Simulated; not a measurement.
## What other settings do to the phonons of SmAg (Pm-3m)

Wanted: the effect of changed and faulty phonon settings on SmAg (Pm-3m).

Method: DFT PBEsol, scalar-relativistic, plane waves, PAW.

Report form: the programs' logs are mostly left out.

In doubt: a part-filled 4f shell, where there is one, can sit in one of many states, so energies may not be the lowest and differences between runs may mislead; derivatives with an open 4f shell can jump between states, which bears on forces and vibrations.

## (1) The structure

Symmetry: Pm-3m, No. 221, cubic system. Conventional cell: a = 3.695 Å, b = 3.695 Å, c = 3.695 Å, α = 90.00°, β = 90.00°, γ = 90.00°. Nearest to Sm lie 8 Ag at 3.20 Å. Nearest to Ag lie 8 Sm at 3.20 Å. Farther neighbours are not listed.

## (2) Linear response at the zone centre

The cell comes from relaxations at this level that are not shown. The zone centre comes first: it holds the modes that light can see, as far as symmetry allows. No field response is asked, since the mesh shows no gap.

input.yaml reads:

```yaml
crystal:
  lattice:
    - [3.6950183369, 0.0, 0.0]
    - [0.0, 3.6950183369, 0.0]
    - [0.0, 0.0, 3.6950183369]
  atoms:
    - { symbol: Sm, position: [0.5, 0.5, 0.5], spin: 6.32 }
    - { symbol: Ag, position: [0.0, 0.0, 0.0] }
kpoints:
  mp_grid: { grid: [12, 12, 12] }
hamiltonian:
  xc: pbesol
scf:
  occupations: { method: gaussian, width: 0.15 }
output:
  eigenvalues: true
  populations: true
magnetization:
  spin_polarized: true
phonons:
  method: dfpt
```

Started as:

```bash
> dft run input.yaml --threads 8 --pin off --max-ram 14336MiB --backend cpu --events-out ev --progress --plain --runs-dir out
```

Wall time 11 s (8 threads of AMD EPYC 9R45, shared host); peak memory 1.5 GiB; 71 s of CPU time.

This step gave:

```yaml
magnetization: 6.153 μB
absolute_magnetization: 6.162 μB
site_moments: 5.743, 0.07730 μB
volume_per_atom: 25.22 Å³
gap_on_the_k_mesh: 0 eV
sum_rule_residual_before_enforcement: 1.25e-4 eV/Å²
point_group: m-3m
highest_optical_mode_at_the_zone_centre_no_lo_to_term: 106.8 cm⁻¹
lowest_optical_zone_centre_mode: 106.8 cm⁻¹
```

Patterns of degenerate modes are one choice out of their space. The modes at Γ (shares of kinetic energy by element, %):

```
mode  frequency (cm⁻¹)  symmetry  Sm %  Ag %
   1               0.0  acoustic    58    42
   2               0.0  acoustic    58    42
   3               0.0  acoustic    58    42
   4             106.8       T1u    42    58
   5             106.8       T1u    42    58
   6             106.8       T1u    42    58
```

Displacements in mode 5 (106.8 cm⁻¹), the largest set to 1:
```
Sm1  0.00 -0.72  0.00
Ag2  0.00  1.00  0.00
```

Before it was imposed, the acoustic sum rule was missed by 1.3e-4 eV/Å². Small misses are needed for a sound result but don't prove that mesh and cutoff are converged. The lowest optical mode is real, 107 cm⁻¹.

## (3) Phonons on a q mesh

Stability and thermal properties need the whole zone. Linear response on a 4×4×4 q mesh gives force constants as far as a supercell of that size would.

input.yaml: that of step 2 with these lines changed.

```diff
@@ -21 +21,8 @@
   method: dfpt
+  qmesh: [4, 4, 4]
+  temperatures: { t_max: 1000, t_step: 50 }
+  qpath:
+    path:
+      - [[0.0, 0.0, 0.0], [0.0, 0.5, 0.0], [0.5, 0.5, 0.0], [0.0, 0.0, 0.0], [0.5, 0.5, 0.5], [0.0, 0.5, 0.0]]
+      - [[0.5, 0.5, 0.5], [0.5, 0.5, 0.0]]
+    npoints: 10
```

It took 4.1 min on 8 threads; peak memory 5.6 GiB; 30 min of CPU time.

This step gave:

- sum-rule residual before enforcement: 1.26e-4 eV/Å²
- lowest frequency on the path: 0 cm⁻¹
- highest frequency on the path or at a solved wavevector: 113.2 cm⁻¹
- mean frequency: 74.1 cm⁻¹
- Debye temperature (second moment): 146 K
- logarithmic mean frequency: 68.5 cm⁻¹
- lowest mode on the q mesh (acoustic modes at Γ apart): 19.89 cm⁻¹
- zero-point energy per atom: 13.79 meV
- heat capacity at 300 K: 24.65 J/(mol atoms K)
- vibrational entropy at 300 K: 52.85 J/(mol atoms K)

Frequencies (cm⁻¹) solved at each irreducible wavevector; negative means imaginary. Frequencies by wavevector, by row:

```
q in reciprocal lattice units  star  mode 1  mode 2  mode 3  mode 4  mode 5  mode 6
                        0 0 0     1       0       0       0   106.8   106.8   106.8
                     0 0 0.25     6    38.9    38.9    53.9    98.7    98.7   100.8
                     0 0 -0.5     3    63.4    63.4    70.4    82.2    82.2    98.8
                  0 0.25 0.25    12    25.5    51.7    75.5    82.8    92.6   107.5
                  0 0.25 -0.5    12    35.8    54.6    66.3    82.7    97.5   109.6
                  0 -0.5 -0.5     3    19.9    19.9    65.9    83.1   113.2   113.2
               0.25 0.25 0.25     8    46.9    46.9    61.9    90.9    99.9    99.9
               0.25 0.25 -0.5    12    36.8      55    76.3    79.3    96.7   109.6
               0.25 -0.5 -0.5     6    46.6    46.6    77.1    78.2   108.3   108.3
               -0.5 -0.5 -0.5     1    68.4    68.4    68.4    97.9    97.9    97.9
```

Symmetry leaves 10 wavevectors to solve. The lowest mode among them, the acoustic zeros apart, lies at q = (0, -0.5, -0.5) and is real, 19.9 cm⁻¹.

## (4) Test: one atom moved

The change under test: one atom moved. Away from rest the second derivatives are not those of a minimum. Against the base run the input also has no q mesh and a cap on SCF iterations.

input.yaml, the sections that differ from step 3:

```yaml
crystal:
  lattice:
    - [3.6950183369, 0.0, 0.0]
    - [0.0, 3.6950183369, 0.0]
    - [0.0, 0.0, 3.6950183369]
  atoms:
    - { symbol: Sm, position: [0.5216507721, 0.5, 0.5], spin: 6.32 }
    - { symbol: Ag, position: [0.0, 0.0, 0.0] }
scf:
  occupations: { method: gaussian, width: 0.15 }
  max_iter: 80
phonons:
  method: dfpt
# kpoints, hamiltonian, output, magnetization: as in step 3
```

Run time: 31 s. Hardware: 8 threads; peak memory 2.2 GiB; 3.4 min of CPU time.

The run finished. A setting was moved off its sound value on purpose, so it serves as a test and not as the result.

The fault put into the input: an atom off its rest position.

## (5) Test: listed wavevectors

The change under test: listed wavevectors. Wavevectors can be solved one by one, with no interpolation.

input.yaml, the sections that differ from step 4:

```yaml
crystal:
  lattice:
    - [3.6950183369, 0.0, 0.0]
    - [0.0, 3.6950183369, 0.0]
    - [0.0, 0.0, 3.6950183369]
  atoms:
    - { symbol: Sm, position: [0.5, 0.5, 0.5], spin: 6.32 }
    - { symbol: Ag, position: [0.0, 0.0, 0.0] }
scf:
  occupations: { method: gaussian, width: 0.15 }
phonons:
  method: dfpt
  qpoints: [[0.5, 0, 0], [0.5, 0.5, 0], [0.25, 0, 0]]
# kpoints, hamiltonian, output, magnetization: as in step 4
```

Elapsed: 64 s, on 8 threads; peak memory 3.5 GiB; 7.6 min of CPU time.

Frequencies (cm⁻¹) solved at each listed wavevector; negative means imaginary. Points related by symmetry give equal rows. Frequencies by wavevector, by row:

```
q in reciprocal lattice units  mode 1  mode 2  mode 3  mode 4  mode 5  mode 6
                      0.5 0 0    63.4    63.4    70.4    82.2    82.2    98.8
                    0.5 0.5 0    19.9    19.9    65.9    83.1   113.2   113.2
                     0.25 0 0    38.9    38.9    53.9    98.7    98.7   100.8
```

Patterns of degenerate modes are one choice out of their space. The modes at Γ (shares of kinetic energy by element, %):

(Unchanged from step 2.)

Solved one by one, the lowest modes are 63.4 cm⁻¹ at q = (0.5, 0, 0), 19.9 cm⁻¹ at q = (0.5, 0.5, 0) and 38.9 cm⁻¹ at q = (0.25, 0, 0).

## (6) Test: a typed displacement of 0.03 Å

The change under test: a typed displacement of 0.03 Å. A short step drowns in force noise and a long one picks up anharmonic terms. Against the base run the input also has finite displacements, to which this key belongs, in place of linear response, in a 2×2×2 supercell.

input.yaml, the sections that differ from step 5:

```yaml
output:
  eigenvalues: true
phonons:
  method: fd
  supercell: [2, 2, 2]
  temperatures: { t_max: 1000, t_step: 50 }
  qpath:
    path:
      - [[0.0, 0.0, 0.0], [0.0, 0.5, 0.0], [0.5, 0.5, 0.0], [0.0, 0.0, 0.0], [0.5, 0.5, 0.5], [0.0, 0.5, 0.0]]
      - [[0.5, 0.5, 0.5], [0.5, 0.5, 0.0]]
    npoints: 10
  amplitude: 0.03
# crystal, kpoints, hamiltonian, scf, magnetization: as in step 5
```

Wall time 2.3 min (8 threads); peak memory 6.1 GiB.

This step gave:

```
magnetization                        : 49.23 μB
absolute magnetization               : 49.30 μB
atoms in the supercell               : 16
sum-rule residual before enforcement : 4.89e-5 eV/Å²
mean frequency                       : 74.3 cm⁻¹
Debye temperature (second moment)    : 147 K
logarithmic mean frequency           : 68.4 cm⁻¹
zero-point energy per atom           : 13.81 meV
vibrational entropy at 300 K         : 52.89 J/(mol atoms K)
```

Patterns of degenerate modes are one choice out of their space. The modes at Γ (shares of kinetic energy by element, %):

(Unchanged from step 2.)

With finite displacements and a typed displacement of 0.03 Å in place of linear response, the modes at Γ move by up to 0.1 cm⁻¹.

## (7) What came out

* highest optical mode at the zone centre (no LO-TO term), base: 107 cm⁻¹
* lowest optical zone-centre mode, base: 107 cm⁻¹
* highest optical mode at the zone centre (no LO-TO term), listed wavevectors: 107 cm⁻¹
* lowest optical zone-centre mode, listed wavevectors: 107 cm⁻¹
* highest optical mode at the zone centre (no LO-TO term), a typed displacement of 0.03 Å: 107 cm⁻¹
* lowest optical zone-centre mode, a typed displacement of 0.03 Å: 107 cm⁻¹

With one atom moved the modes at Γ move by up to 0.6 cm⁻¹, so here the doubtful setting does no harm at these points. Solved one by one, the lowest modes are 63.4 cm⁻¹ at q = (0.5, 0, 0), 19.9 cm⁻¹ at q = (0.5, 0.5, 0) and 38.9 cm⁻¹ at q = (0.25, 0, 0). With finite displacements and a typed displacement of 0.03 Å in place of linear response, the modes at Γ move by up to 0.1 cm⁻¹. The ferromagnetic order comes from parallel starting moments and need not be the ground state. The magnetic start carried on was not the lowest tried: another (antiferromagnetic, q = (0, 0, 0.5)) ended 0.9 meV/atom lower in single points. With no gap, or one that is small against the smearing, the frequencies hang on the k mesh and the smearing, most of all near Kohn anomalies. The 4f shell is treated without a U, so valence and screening may be off. Spin-orbit coupling is left out, which can matter for the heavy elements here. These are harmonic frequencies at zero temperature: anharmonic shifts, linewidths and thermal expansion are left out.

[Logs are printed without paths, hosts, clocks, repeated set-up lines and the standing remarks that a program may print on its own settings, such as how far it seeks lower states.]

[Hosts, paths, dates, database ids (printed as entryN), source tags and the programs' standing remarks are cut or masked in the printed files.]
